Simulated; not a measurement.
# Bands by layer and vacuum level of the (001) face of TaSe2 (6-atom slab), part 3 of 3

Wanted: the bands by layer, the work function or ionisation potential, and valence spectra of the (001) face of TaSe2 (6-atom slab). Spin–orbit coupling is left out of the bands unless a step names it.

DFT, PBEsol, plane-wave PAW, default files, scalar-relativistic.

So far, work function, upper face (eV): step 3 (relaxation) 4.75.

## 4. Layer-resolved bands, DOS and potential (continued)

The broadened DOS, unweighted empty DOS by E, zero at the Fermi level; read off at these points:

```
E (eV)  broadened DOS, unweighted empty DOS (states/eV/cell)
 -0.93                                                4.0e-5
 -0.72                                               0.00157
 -0.53                                                0.0285
 -0.42                                                0.0911
 -0.23                                                 0.534
 -0.03                                                  1.55
  0.17                                                  2.42
  0.28                                                  2.53
  0.47                                                  2.47
  0.68                                                  2.81
  0.88                                                  3.42
  0.97                                                  3.65
  1.18                                                  3.93
  1.38                                                  4.16
  1.57                                                  4.38
  1.68                                                  4.51
  1.88                                                  4.86
  2.08                                                  5.02
  2.27                                                  4.46
  2.38                                                  3.79
  2.58                                                  2.21
  2.77                                                  1.66
```

The spectra weight each projected shell by its atomic cross section (Dirac–Hartree–Slater) and angular factor, for unpolarised light with the analyser at 54.7° from the beam. Broadening, on top of any smearing of the DOS itself: a Gaussian of 0.1 eV and a Lorentzian of 0.05 eV plus 0.03 times the binding energy (full widths), Fermi edge at 300 K. Each atom is damped by exp[−depth/(λ cos θ)], θ = 60° from the normal, λ from the universal curve. The files freeze Ta 4f, so the spectra stop above those lines. Curves are cut 10 eV under the photon energy, above any shell that the free atom's threshold puts out of reach, or at the lower edge of the window: 11.2 eV at 21.2 eV, 16.6 eV at 150 eV, 16.6 eV at 1486.7 eV and 16.6 eV at 5950 eV. A star in tables and legends marks shells that hold the states left over by the projection (1.0 % of the filled ones), a stand-in for orbitals that the files don't project on. Dipole terms alone, which is rough above 3 keV; no background, satellites or final-state effects.

Share of each shell in the spectrum's area (%), by photon energy:

```
shell  21.2 eV  150 eV  1486.7 eV  5950 eV
Se 4s      0.0    39.7       26.5     41.9
Se 4p     49.7    50.5       40.3     28.3
Ta 6s      0.0     0.9        0.9      2.2
Ta 5d     50.2     8.8       32.1     27.3
```

Regions along c: top from 15.4 to 21.8 Å, middle from 10.5 to 15.4 Å.

States with weight above 0.08 nearest the zero at K of the zone, within the window kept, -6.4 to 3.2 eV (levels that the program groups as degenerate share a row):

```
E (eV)  weight, total  weight, top  weight, middle
 -4.95           2.00         0.32            1.31
 -4.88           2.00         0.94            0.11
 -3.41           1.00         0.28            0.43
 -3.38           2.00         0.61            0.75
 -3.29           2.00         0.78            0.43
 -3.21           1.00         0.26            0.47
  1.17           1.00         0.44            0.11
  1.18           1.00         0.44            0.10
  1.34           2.00         0.80            0.39
  1.61           2.00         0.82            0.34
```

States with weight above 0.08 nearest the zero at Γ of the zone, within the window kept, -6.4 to 3.2 eV (levels that the program groups as degenerate share a row):

```
E (eV)  weight, total  weight, top  weight, middle
 -3.28           2.00         0.75            0.48
 -3.27           2.00         0.76            0.47
 -2.80           1.00         0.30            0.39
 -1.89           1.00         0.33            0.33
 -0.23           2.00         0.54            0.91
 -0.18           2.00         0.54            0.90
  0.10           2.00         0.86            0.25
  0.10           2.00         0.86            0.26
  0.10           1.00         0.37            0.25
  0.52           1.00         0.32            0.35
```

States with weight above 0.08 nearest the zero at M of the zone, within the window kept, -6.4 to 3.2 eV (levels that the program groups as degenerate share a row):

```
E (eV)  weight, total  weight, top  weight, middle
 -2.85           1.00         0.33            0.33
 -2.42           1.00         0.33            0.33
 -1.65           1.00         0.29            0.41
 -1.55           1.00         0.28            0.43
 -1.11           1.00         0.39            0.21
 -0.96           1.00         0.35            0.29
  2.04           1.00         0.48            0.03
  2.04           1.00         0.48            0.03
  2.53           1.00         0.46            0.07
  2.53           1.00         0.46            0.07
```

The largest force component on a free atom is 0.001 eV/Å, so the atoms are at rest for these settings too. At the Fermi level the DOS is 3.28 states/eV a cell, and on the broadened curves Ta 5d holds 73 % of the total there.

## 5. Summary of results

| Property | Result |
| --- | --- |
| work function | 4.75 eV |
| states held at the top | 2.04 eV at M (48 % on each face); 2.04 eV at M (48 % on each face) |

In words: The Fermi level of the (001) face of TaSe2 (6-atom slab) lies 4.75 eV below the vacuum. 2 levels of weight over 0.3 between −3.0 and 3.0 eV at the labelled points keep to the outer layers (over 36 % in the top region, under 6 % in the middle), as surface states do (in so thin a slab a quantum-well level with a node in the middle can look the same); of these the nearest to the zero is at 2.04 eV (M), an empty state that only inverse or two-photon photoemission would see. At 21.2 eV the valence spectrum has its highest listed peaks within 10.8 eV at 0.3 eV (Ta 5d), 1.6 eV (Se 4p), 2.2 eV (Se 4p), 3.4 eV (Ta 5d) and 4.8 eV (Se 4p). At 1486.7 eV the valence spectrum has its highest listed peaks within 13 eV at 0.3 eV (Ta 5d), 1.6 eV (Se 4p), 2.2 eV (Se 4p), 3.4 eV (Se 4p) and 4.8 eV (Se 4p). The shell named is the one with most of the intensity, cross sections included, not always the one with most states there. In the main run, from 1486.7 eV towards hard X-rays the Se 4s share grows by 15 points, as its cross section falls more slowly with photon energy than those of the shells it gains on. The structure comes from a computed Materials Project entry, not from a measurement. Small or evenly spaced maxima in the DOS and spectra can be ripples of the k-mesh or the slab's few quantum-well levels. Spin–orbit coupling is left out, which matters for the heavy atoms here. The slab's own atoms span 9.8 Å, so bulk bands appear as a few quantum-well levels, and states of the two faces can mix.

Wall times of the underlying runs (PBEsol, TaSe2, cutoff 420 eV), all on 4 threads of AMD EPYC 7B13 (Zen 3), shared host:

| run | atoms | k-mesh | wall time |
| --- | --- | --- | --- |
| SCF | 3 | 6×6×4 | 0.74 s |
| relaxation of atoms | 6 | 12×12×1 | 8.4 s |
| SCF, states at listed k-points, fields at the nuclei and DOS | 6 | 12×12×1 | 10 s |

[Logs are printed without paths, hosts, clocks, repeated set-up lines and the standing remarks that a program may print on its own settings, such as how far it seeks lower states.]

[Hosts, paths, dates, database ids (printed as entryN), source tags and the programs' standing remarks are cut or masked in the printed files.]

[Maps of the electrostatic potential energy from the program leave out the sawtooth potential of an applied field or a dipole correction, so their vacuum need not be flat; work functions include it.]
